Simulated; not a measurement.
**GaP (F-43m): modes against uniaxial strain along [001]**

Aim: how do the optical modes of GaP (F-43m) shift and split under this strain?

Method: DFT PBE, scalar-relativistic, plane waves, PAW; PAW set soft_1.

### Step 1. The structure

The structure is cubic, space group F-43m (No. 216). The conventional cell has a = 5.451 Å, b = 5.451 Å, c = 5.451 Å, α = 90.00°, β = 90.00°, γ = 90.00°. Nearest to P lie 4 Ga at 2.36 Å. Ga has 4 P at 2.36 Å nearest. Farther neighbours are not listed.

### Step 2. Relaxation

Harmonic phonons are second derivatives at a point where the forces vanish, and they are wanted at zero stress, so atoms and cell are relaxed first.

File input.yaml:

```yaml
crystal:
  lattice:
    - [0.0, 2.72525, 2.72525]
    - [2.72525, 0.0, 2.72525]
    - [2.72525, 2.72525, 0.0]
  atoms:
    - { symbol: P, position: [0.75, 0.75, 0.75] }
    - { symbol: Ga, position: [0.0, 0.0, 0.0] }
kpoints:
  mp_grid: { grid: [8, 8, 8] }
hamiltonian:
  xc: pbe
  pseudopotentials: { kind: paw, paw: { folder: soft_1 } }
scf:
  occupations: { method: gaussian, width: 0.02 }
output:
  forces: true
  stress: true
  eigenvalues: true
  write_density: true
  write_potential: true
  elf: true
  volumetric_format: npy
relax:
  adjacent_minimum: "off"
  f_tol: 0.005
  max_steps: 80
  cell: { stress_tol: 0.05 }
```

Started as:

```console
dft run input.yaml --threads 4 --pin off --max-ram 10240MiB --backend cpu --events-out ev --progress --plain --runs-dir out
```

Numbers of over 12 decimals in the logs are rounded to 6 here.

What it wrote:

```text
Engine: dft, aarch64-unknown-linux-gnu
Pseudopotentials: kind: paw
Pseudopotential: P, paw, valence charge 5, recommended cutoff 420 eV (normal), soft_1/P.paw
Pseudopotential: Ga, paw, valence charge 13, recommended cutoff 420 eV (normal), soft_1/Ga.paw
Functional definition: PBE
  parameter kappa = 0.804
  parameter beta = 0.066725
  exchange = pbe_x(kappa = kappa, mu = beta*pi^2/3)
  correlation = pbe_c(beta = beta)
Crystal: 2 atoms, lattice volume = 40.481 Å³
Basis set: ecut = 420 eV, 749 PW (Γ), exchange–correlation on 54×54×54 points (8 copies of the dense FFT grid, shifted against one another)
Bands: 13, of which v1, the nominal top of the filled ones, is band 9 counted from 1 (8 counted from 0)
Symmetry: 24 space group operations
Space group: F-43m (ITA 216), of the structure as read, at distance tolerance 3.4e-5 Å
k-points: 29 of 512 (time reversal used)
Non-local potential: P, projectors of the file, l = 0: 2, l = 1: 2, l = 2: 1
Non-local potential: Ga, projectors of the file, l = 0: 2, l = 1: 2, l = 2: 3, l = 3: 1
PAW form: soft (Blöchl's): semilocal exchange-correlation on the pseudo side does not see the compensation charge
PAW one-centre angular grid: P, 110 points (default); XC on 64 Gauss nodes
PAW one-centre angular grid: Ga, 590 points (default); XC on 64 Gauss nodes
Initial density: superposition of atomic densities (chi_scale 0.1, normalization cell, long waves kept (reshape's long-wave potential 0.00 eV rms))
Initial wavefunctions: pseudopotential atomic-orbital guess
Functional: x = pbe(κ = 0.804, μ = 0.219515), c = pbe(β = 0.066725)
SCF iter   1: F=—  HF=-4539.700814 eV  |F-HF|=—  |Δ(HF+E_count)|=         —  Δρ=4.64e-2  dr2=7.02e-1  ethr=3.10e-3  ⟨swp⟩=6.3  Hψ=2614  notcnv=0
preconditioner: auto → none  [insulator: Δε(μ)=1.933 eV  Ē_g=15.339 eV  σ=0.020 eV  W_gap=1.00  n_scr=14 (ndim 8)  ℏωp=24.8 eV  f_vac=0.000  D(μ)=0.00/eV (n_scr^D=0)  ε∞_Penn≈3.6]
SCF iter   2: F=—  HF=-4539.559817 eV  |F-HF|=—  |Δ(HF+E_count)|=   1.41e-1  Δρ=2.17e-2  dr2=1.03e-1  ethr=3.10e-3  ⟨swp⟩=2.2  Hψ=763  notcnv=0
SCF iter   3: F=—  HF=-4539.556476 eV  |F-HF|=—  |Δ(HF+E_count)|=   3.34e-3  Δρ=5.67e-3  dr2=1.24e-2  ethr=5.70e-4  ⟨swp⟩=3.0  Hψ=755  notcnv=0
SCF iter   4: F=—  HF=-4539.553279 eV  |F-HF|=—  |Δ(HF+E_count)|=   3.20e-3  Δρ=2.21e-3  dr2=8.03e-4  ethr=6.91e-5  ⟨swp⟩=2.7  Hψ=782  notcnv=0
SCF iter   5: F=—  HF=-4539.552873 eV  |F-HF|=—  |Δ(HF+E_count)|=   4.06e-4  Δρ=4.58e-4  dr2=3.42e-5  ethr=4.46e-6  ⟨swp⟩=2.0  Hψ=748  notcnv=0
SCF iter   6: F=—  HF=-4539.552887 eV  |F-HF|=—  |Δ(HF+E_count)|=   1.42e-5  Δρ=4.03e-5  dr2=2.95e-7  ethr=1.90e-7  ⟨swp⟩=2.7  Hψ=605  notcnv=0
SCF iter   7: F=-4539.552887 eV  HF=-4539.552887 eV  |F-HF|=1.67e-8  |Δ(HF+E_count)|=   8.55e-8  Δρ=5.34e-6  dr2=8.82e-9  ethr=5.56e-10  ⟨swp⟩=11.0  Hψ=3000  notcnv=0
SCF 1 converged in 7 iterations: F = -4539.552887 eV  dr2 = 8.82e-9
  greatest PAW one-centre occupation: 0.994 electrons in one spin orbital (limit 2), on the Ga atom at site 1 (counted from 0), in its partial waves of l = 2
relax step   1: F+E_penalty+E_count = -4539.55288699 eV  Δ(F+E_penalty+E_count) = +0.000e0 eV  max|allowed force component| = 1.399e-16 eV/Å  Δτ_max = 0.0000 Å  P = +2.528 GPa  Ω = 40.481 Å³  (7 SCF iters, dr2 threshold 1.00e-7 eV, accepted)
Crystal: 2 atoms, lattice volume = 41.340 Å³
Basis set: ecut = 420 eV, 869 PW (Γ), exchange–correlation on 54×54×54 points (8 copies of the dense FFT grid, shifted against one another)
Initial density: handed on by an earlier stage of this run
Initial wavefunctions: those handed on with the density
iter 1 solved again at ethr=3.11e-6 eV; its pass at ethr=3.10e-3 eV (dr2=5.59e-4 eV) is discarded
SCF iter   1: F=—  HF=-4539.561560 eV  |F-HF|=—  |Δ(HF+E_count)|=         —  Δρ=1.05e-3  dr2=6.25e-4  ethr=3.11e-6  ⟨swp⟩=2.0  Hψ=2832  notcnv=0
preconditioner: auto → none  [insulator: Δε(μ)=1.604 eV  Ē_g=15.413 eV  σ=0.020 eV  W_gap=1.00  n_scr=14 (ndim 8)  ℏωp=24.5 eV  f_vac=0.013  D(μ)=0.00/eV (n_scr^D=0)  ε∞_Penn≈3.5]
SCF iter   2: F=—  HF=-4539.561460 eV  |F-HF|=—  |Δ(HF+E_count)|=   1.00e-4  Δρ=4.11e-4  dr2=7.23e-5  ethr=3.11e-6  ⟨swp⟩=2.0  Hψ=476  notcnv=0
SCF iter   3: F=—  HF=-4539.561467 eV  |F-HF|=—  |Δ(HF+E_count)|=   6.93e-6  Δρ=1.28e-4  dr2=6.97e-6  ethr=4.02e-7  ⟨swp⟩=2.6  Hψ=568  notcnv=0
SCF iter   4: F=—  HF=-4539.561469 eV  |F-HF|=—  |Δ(HF+E_count)|=   2.41e-6  Δρ=4.34e-5  dr2=5.23e-7  ethr=3.87e-8  ⟨swp⟩=2.0  Hψ=638  notcnv=0
SCF iter   5: F=-4539.561469 eV  HF=-4539.561469 eV  |F-HF|=8.36e-8  |Δ(HF+E_count)|=   6.78e-8  Δρ=1.50e-5  dr2=6.29e-8  ethr=1.11e-9  ⟨swp⟩=11.5  Hψ=3196  notcnv=0
SCF 2 converged in 5 iterations: F = -4539.561469 eV  dr2 = 6.29e-8
relax step   2: F+E_penalty+E_count = -4539.56146938 eV  Δ(F+E_penalty+E_count) = -8.582e-3 eV  max|allowed force component| = 5.378e-17 eV/Å  Δτ_max = 0.0000 Å  P = +0.760 GPa  Ω = 41.340 Å³  energy of the carried Pulay correction = -1.458e-4 eV  (5 SCF iters, dr2 threshold 2.00e-7 eV, accepted)
Crystal: 2 atoms, lattice volume = 41.721 Å³
iter 1 solved again at ethr=5.87e-7 eV; its pass at ethr=3.10e-3 eV (dr2=1.06e-4 eV) is discarded
SCF iter   1: F=—  HF=-4539.562367 eV  |F-HF|=—  |Δ(HF+E_count)|=         —  Δρ=4.53e-4  dr2=1.17e-4  ethr=5.87e-7  ⟨swp⟩=2.7  Hψ=2758  notcnv=0
preconditioner: auto → none  [insulator: Δε(μ)=1.581 eV  Ē_g=15.376 eV  σ=0.020 eV  W_gap=1.00  n_scr=14 (ndim 8)  ℏωp=24.4 eV  f_vac=0.011  D(μ)=0.00/eV (n_scr^D=0)  ε∞_Penn≈3.5]
SCF iter   2: F=—  HF=-4539.562345 eV  |F-HF|=—  |Δ(HF+E_count)|=   2.20e-5  Δρ=1.80e-4  dr2=1.39e-5  ethr=5.87e-7  ⟨swp⟩=2.0  Hψ=476  notcnv=0
SCF iter   3: F=—  HF=-4539.562348 eV  |F-HF|=—  |Δ(HF+E_count)|=   3.20e-6  Δρ=5.51e-5  dr2=1.33e-6  ethr=7.73e-8  ⟨swp⟩=2.4  Hψ=533  notcnv=0
SCF iter   4: F=-4539.562348 eV  HF=-4539.562349 eV  |F-HF|=9.69e-8  |Δ(HF+E_count)|=   6.20e-7  Δρ=1.75e-5  dr2=8.69e-8  ethr=1.11e-9  ⟨swp⟩=12.1  Hψ=3270  notcnv=0
SCF 3 converged in 4 iterations: F = -4539.562348 eV  dr2 = 8.69e-8
relax step   3: F+E_penalty+E_count = -4539.56234841 eV  Δ(F+E_penalty+E_count) = -8.790e-4 eV  max|allowed force component| = 4.510e-17 eV/Å  Δτ_max = 0.0000 Å  P = +0.039 GPa  Ω = 41.721 Å³  energy of the carried Pulay correction = -2.094e-4 eV  (4 SCF iters, dr2 threshold 2.00e-7 eV, accepted)
Initial wavefunctions: pseudopotential atomic-orbital guess (no wavefunctions were taken with the density)
iter 1 solved again at ethr=1.24e-6 eV; its pass at ethr=3.10e-3 eV (dr2=2.24e-4 eV) is discarded
SCF iter   1: F=—  HF=-4539.561802 eV  |F-HF|=—  |Δ(HF+E_count)|=         —  Δρ=2.83e-4  dr2=7.97e-7  ethr=1.24e-6  ⟨swp⟩=2.8  Hψ=3583  notcnv=0
eigensolver tolerance schedule: the retry pair's looser diagonalisation over-reported the residual by 279.95 of it (diagonalisation noise at 0.13 of the residual, at the tolerance the schedule requests for it); recorded, not acted on — ethr = c·dr2/N_el stays at c = 1.0e-1
preconditioner: auto → none  [insulator: Δε(μ)=1.582 eV  Ē_g=15.378 eV  σ=0.020 eV  W_gap=1.00  n_scr=14 (ndim 8)  ℏωp=24.4 eV  f_vac=0.011  D(μ)=0.00/eV (n_scr^D=0)  ε∞_Penn≈3.5]
SCF iter   2: F=—  HF=-4539.562372 eV  |F-HF|=—  |Δ(HF+E_count)|=   5.70e-4  Δρ=1.46e-4  dr2=4.53e-7  ethr=4.43e-9  ⟨swp⟩=2.5  Hψ=658  notcnv=0
SCF iter   3: F=—  HF=-4539.562530 eV  |F-HF|=—  |Δ(HF+E_count)|=   1.58e-4  Δρ=5.25e-5  dr2=5.39e-8  ethr=2.52e-9  ⟨swp⟩=2.0  Hψ=617  notcnv=0
SCF iter   4: F=—  HF=-4539.562554 eV  |F-HF|=—  |Δ(HF+E_count)|=   2.42e-5  Δρ=3.29e-6  dr2=1.28e-9  ethr=2.99e-10  ⟨swp⟩=2.0  Hψ=638  notcnv=0
SCF iter   5: F=—  HF=-4539.562554 eV  |F-HF|=—  |Δ(HF+E_count)|=   6.85e-8  Δρ=4.48e-7  dr2=6.80e-11  ethr=7.14e-12  ⟨swp⟩=2.0  Hψ=630  notcnv=0
SCF iter   6: F=-4539.562554 eV  HF=-4539.562554 eV  |F-HF|=1.23e-10  |Δ(HF+E_count)|=  1.24e-10  Δρ=1.80e-7  dr2=9.47e-12  ethr=1.00e-12  ⟨swp⟩=7.2  Hψ=1860  notcnv=0
SCF 4 converged in 6 iterations: F = -4539.562554 eV  dr2 = 9.47e-12
relax step   4: F+E_penalty+E_count = -4539.56255431 eV  Δ(F+E_penalty+E_count) = -2.059e-4 eV  max|allowed force component| = 6.303e-17 eV/Å  Δτ_max = 0.0000 Å  P = +0.039 GPa  Ω = 41.721 Å³  stress off target by 3.93e-2 GPa  SCF on the basis re-selected at this cell (its energy is not comparable with the rows above)  (6 SCF iters)
basis re-selected at this cell: Δ(F+E_penalty+E_count) = -2.059e-4 eV, ΔP = +0.000 GPa vs the last step (what re-selecting the basis moved, of the pressure what is left beyond the Pulay correction that the steps carried, after the strain that the cell walked since its last selection, with what the two solves' SCF thresholds leave and, on support functions, any second-order correction that the steps lacked; it is no m [...]
SCF converged after 6 iterations
Free energy (F): -4539.562554 eV
Harris-Foulkes:  -4539.562554 eV  (|F-HF|=1.23e-10)
Internal energy: -4539.562554 eV  (E = F + TS)
E sigma→0 (E₀):  -4539.562554 eV
Fermi energy:    7.489109 eV
--- Per-component energies (eV) ---
  E_band       = -63.934520
  E_kinetic    = 179.906204
  E_local      = -1695.860175  (includes V_loc(G=0)·N_el)
  E_nonlocal   = -60.228231
  E_hartree    = 1022.272569
  E_xc         = -135.916168
  E_vxc        = -116.597841  (∫ρ·V_xc dr)
  E_paw        = -2550.224697  (= ΣΔE_a)
  E_vpaw       = -415.699399  (= ΣTr[D̂ρ^β])
  E_aug_tail   = -0.000248  (compensation charges beyond the density's cutoff)
  E_ewald      = -1299.511809
  E_smearing   = -0.000000  (= −TS)
  E_closure    = 0.000000  (closes the sum)
  Σ components = -4539.562554   (vs F -4539.562554, Δ=0.00e0)
--- Forces (eV/Å), atoms counted from 1 ---
  atom   1  P      0.00000000    -0.00000000    -0.00000000
  atom   2  Ga    -0.00000000    -0.00000000    -0.00000000
  max |Σ_I F_I| component: 1.14e-16 eV/Å
--- Stress (GPa, compression-positive) ---
        0.039301       0.000000       0.000000
        0.000000       0.039301       0.000000
        0.000000       0.000000       0.039301
  P = ⅓ Tr σ = 0.0393 GPa (0.393 kbar)
--- Band table (eV; the first three rows and the last of 29) ---
  k-point 0: bands = [... 5 lower, -5.5706, 6.6981, 6.6981, 6.6981, 8.2799, 10.5906, 10.5906, 10.5906]
  k-point 1: bands = [... 5 lower, -5.3760, 5.0737, 6.4793, 6.4793, 8.9831, 10.9267, 10.9267, 11.1017]
  k-point 2: bands = [... 5 lower, -4.8252, 2.8889, 6.0637, 6.0637, 8.7509, 11.4228, 11.4228, 12.8929]
  k-point 28: bands = [... 5 lower, -2.6606, 0.2806, 3.2642, 3.4218, 11.3924, 11.4301, 12.7121, 12.8497]
--- Relaxed structure (3 steps of the walk, 3 accepted, 1 SCFs on fresh bases) ---
  F+E_penalty+E_count = -4539.56255431 eV   max|allowed force component| = 6.303e-17 eV/Å   (the final SCF, on the basis selected at the relaxed cell)
  cell:  # Å, volume = 41.7206 Å³
    - [0, 2.752792, 2.752792]
    - [2.752792, 0, 2.752792]
    - [2.752792, 2.752792, 0]
  atoms:
    - { symbol: P, position: [0.750000, 0.750000, 0.750000] }
    - { symbol: Ga, position: [0, 0, 0] }
```

The job ended after 2.5 s (4 threads of Arm Neoverse V1, shared host; peak memory 0.33 GiB).

Relaxation path:

```tsv
step	energy less that of the first step (eV)	largest force component (eV/Å)	pressure (GPa)	volume (Å³)
1	0.0000	0.0000	2.53	40.48
2	-0.0086	0.0000	0.76	41.34
3	-0.0095	0.0000	0.04	41.72
4*	-0.0097	0.0000	0.04	41.72
```

Relaxation steps marked * repeat the geometry before them on a plane-wave basis chosen anew for their cell, so energy and pressure can jump there.

The run keeps the 24 symmetry operations that it works with, so distortions that break them were not tested.

```tsv
conventional cell, symmetrised	before	after	change
a (Å)	5.451	5.506	+1.0 %
b (Å)	5.451	5.506	+1.0 %
c (Å)	5.451	5.506	+1.0 %
volume (Å³/atom)	20.24	20.86	+3.1 %
```

The relaxed structure:

```xyz
2
Lattice="0.0000 2.7528 2.7528 2.7528 0.0000 2.7528 2.7528 2.7528 0.0000" Properties=species:S:1:pos:R:3 pbc="T T T"
P     4.1292    4.1292    4.1292
Ga    0.0000    0.0000    0.0000
```

Numbers from this step:

* pressure: 0.03930 GPa
* gap on the k-mesh: 1.582 eV
* volume per atom: 20.86 Å³

Electrostatic potential energy in the ac plane of a cell with a along [110], b along [-110] and c along [001] of the cube at fractional y = 0.000, with atoms of P and Ga within 0.2 Å of it. With pseudopotentials it is smooth inside the atoms' cores, unlike the true potential.

Ten even steps from '_' (-41 eV) to '@' (29 eV), each cell a mean:
```
@@%%++**######**++**@@@@%%++**######**++**@@
##++++**########**++**##++++**########**++**
++****##########****++++****##########****++
**##################****##################**
############################################
############################################
############################################
##########****##################****########
######**++++++**############**++++++**######
####**++::....==**########**++::....==**####
####**==______::++**######**==______::++**##
******==______::++**********==______::++****
++++**++::....==**++++++++**++::....==**++++
%%##++**++++++**++++%%%%##++**++++++**++++%%
@@@@++**********++##@@@@@@++**********++##@@
```
Columns run along a (7.8 Å; values clipped at the 3rd and 97th percentile), rows up along c (5.5 Å), edges of the conventional cell, whose origin can differ from the input's. Atoms in or near the plane, at fractional coordinates: P at (0.75, 0.25), P at (0.25, 0.25), Ga at (0.50, 0.00), Ga at (0.00, 0.00).

Valence density in the ac plane of a cell with a along [110], b along [-110] and c along [001] of the cube at fractional y = 0.000, with atoms of P and Ga within 0.2 Å of it. It is the smooth field of the valence electrons, not physical close to the nuclei.

Values in e/Å³, 8 rows by 16 columns, each cell a mean:
```
10  1  0  0  0  0  0  6 10  1  0  0  0  0  0  6
 0  0  0  0  0  0  0  0  0  0  0  0  0  0  0  0
 0  0  0  0  0  0  0  0  0  0  0  0  0  0  0  0
 0  0  0  0  0  0  0  0  0  0  0  0  0  0  0  0
 0  0  0  0  0  0  0  0  0  0  0  0  0  0  0  0
 0  0  1  0  0  1  0  0  0  0  1  0  0  1  0  0
 0  0  1  1  1  1  0  0  0  0  1  1  1  1  0  0
18  2  0  0  0  0  1 10 18  2  0  0  0  0  1 10
```
Columns run along a (7.8 Å), rows up along c (5.5 Å), edges of the conventional cell, whose origin can differ from the input's. Atoms in or near the plane, at fractional coordinates: P at (0.75, 0.25), P at (0.25, 0.25), Ga at (0.50, 0.00), Ga at (0.00, 0.00).

ELF in the ac plane of a cell with a along [110], b along [-110] and c along [001] of the cube at fractional y = 0.000, with atoms of P and Ga within 0.2 Å of it. It is the smooth field of the valence electrons, not physical close to the nuclei.

Values, 8 rows by 16 columns, each cell a mean:
```
0.10 0.21 0.24 0.21 0.20 0.24 0.23 0.13 0.10 0.21 0.24 0.21 0.20 0.24 0.23 0.13
0.25 0.21 0.11 0.03 0.02 0.08 0.18 0.24 0.25 0.21 0.11 0.03 0.02 0.08 0.18 0.24
0.10 0.07 0.03 0.03 0.03 0.03 0.05 0.09 0.10 0.07 0.03 0.03 0.03 0.03 0.05 0.09
0.02 0.03 0.12 0.26 0.29 0.17 0.05 0.02 0.02 0.03 0.12 0.26 0.29 0.17 0.05 0.02
0.04 0.20 0.52 0.70 0.72 0.61 0.31 0.07 0.04 0.20 0.52 0.70 0.72 0.61 0.31 0.07
0.19 0.53 0.71 0.31 0.20 0.62 0.65 0.28 0.19 0.53 0.71 0.31 0.20 0.62 0.65 0.28
0.26 0.55 0.85 0.56 0.41 0.82 0.69 0.32 0.26 0.55 0.85 0.56 0.41 0.82 0.69 0.32
0.09 0.23 0.56 0.72 0.71 0.66 0.33 0.09 0.09 0.23 0.56 0.72 0.71 0.66 0.33 0.09
```
Columns run along a (7.8 Å), rows up along c (5.5 Å), edges of the conventional cell, whose origin can differ from the input's. Atoms in or near the plane, at fractional coordinates: P at (0.75, 0.25), P at (0.25, 0.25), Ga at (0.50, 0.00), Ga at (0.00, 0.00).

In this step the volume went from 20.24 to 20.86 Å³/atom.

### Step 3. Tight relaxation

A first tight relaxation and response on 8×8×8 k points, not shown, drew a warning on the mesh, so the tight relaxation is repeated on 12×12×12 points.

File input.yaml:

```yaml
crystal:
  lattice:
    - [0.0, 2.7532599356, 2.7532599356]
    - [2.7532599356, 0.0, 2.7532599356]
    - [2.7532599356, 2.7532599356, 0.0]
  atoms:
    - { symbol: P, position: [0.75, 0.75, 0.75] }
    - { symbol: Ga, position: [0.0, 0.0, 0.0] }
kpoints:
  mp_grid: { grid: [12, 12, 12] }
hamiltonian:
  xc: pbe
  pseudopotentials: { kind: paw, paw: { folder: soft_1 } }
scf:
  occupations: { method: fixed }
output:
  forces: true
  stress: true
  eigenvalues: true
relax:
  adjacent_minimum: "off"
  f_tol: 0.001
  max_steps: 60
  cell: { stress_tol: 0.01 }
```

What it wrote:

```text
[...]
Crystal: 2 atoms, lattice volume = 41.742 Å³
Basis set: ecut = 420 eV, 869 PW (Γ), exchange–correlation on 54×54×54 points (8 copies of the dense FFT grid, shifted against one another)
Bands: 13, of which v1, the nominal top of the filled ones, is band 9 counted from 1 (8 counted from 0)
Symmetry: 24 space group operations
[...]
k-points: 72 of 1728 (time reversal used)
[...]
k-point 71: bands = [... 5 lower, -2.6672, 0.2760, 3.2593, 3.4170, 11.3851, 11.4205, 12.7038, 12.8426]
--- Relaxed structure (1 steps of the walk, 1 accepted, 1 SCFs on fresh bases) ---
[...]
cell:  # Å, volume = 41.7418 Å³
    - [0.0, 2.7532599356, 2.7532599356]
    - [2.7532599356, 0.0, 2.7532599356]
    - [2.7532599356, 2.7532599356, 0.0]
  atoms:
    - { symbol: P, position: [0.750000, 0.750000, 0.750000] }
    - { symbol: Ga, position: [0.0, 0.0, 0.0] }
[key lines of the parts left out:]
SCF converged after 7 iterations
Free energy (F): -4539.564940 eV
Fermi energy:    6.690326 eV
P = ⅓ Tr σ = 0.0065 GPa (0.065 kbar)
```

It took 2.8 s on 4 threads; peak memory 0.36 GiB; 10 s of CPU time.

Little changed from the start: no atom moved by 0.005 Å and no cell edge by 0.1 %.

Numbers from this step:

- pressure: 0.006546 GPa
- gap on the k-mesh: 1.578 eV
- volume per atom: 20.87 Å³

The forces vanish by symmetry and the pressure is 0.007 GPa, within the tolerances set. The cell now holds 20.87 Å³/atom.

(Part 1 of 3 ends here.)

[Logs are printed without paths, hosts, clocks, repeated set-up lines and the standing remarks that a program may print on its own settings, such as how far it seeks lower states.]

[Hosts, paths, dates, database ids (printed as entryN), source tags and the programs' standing remarks are cut or masked in the printed files.]
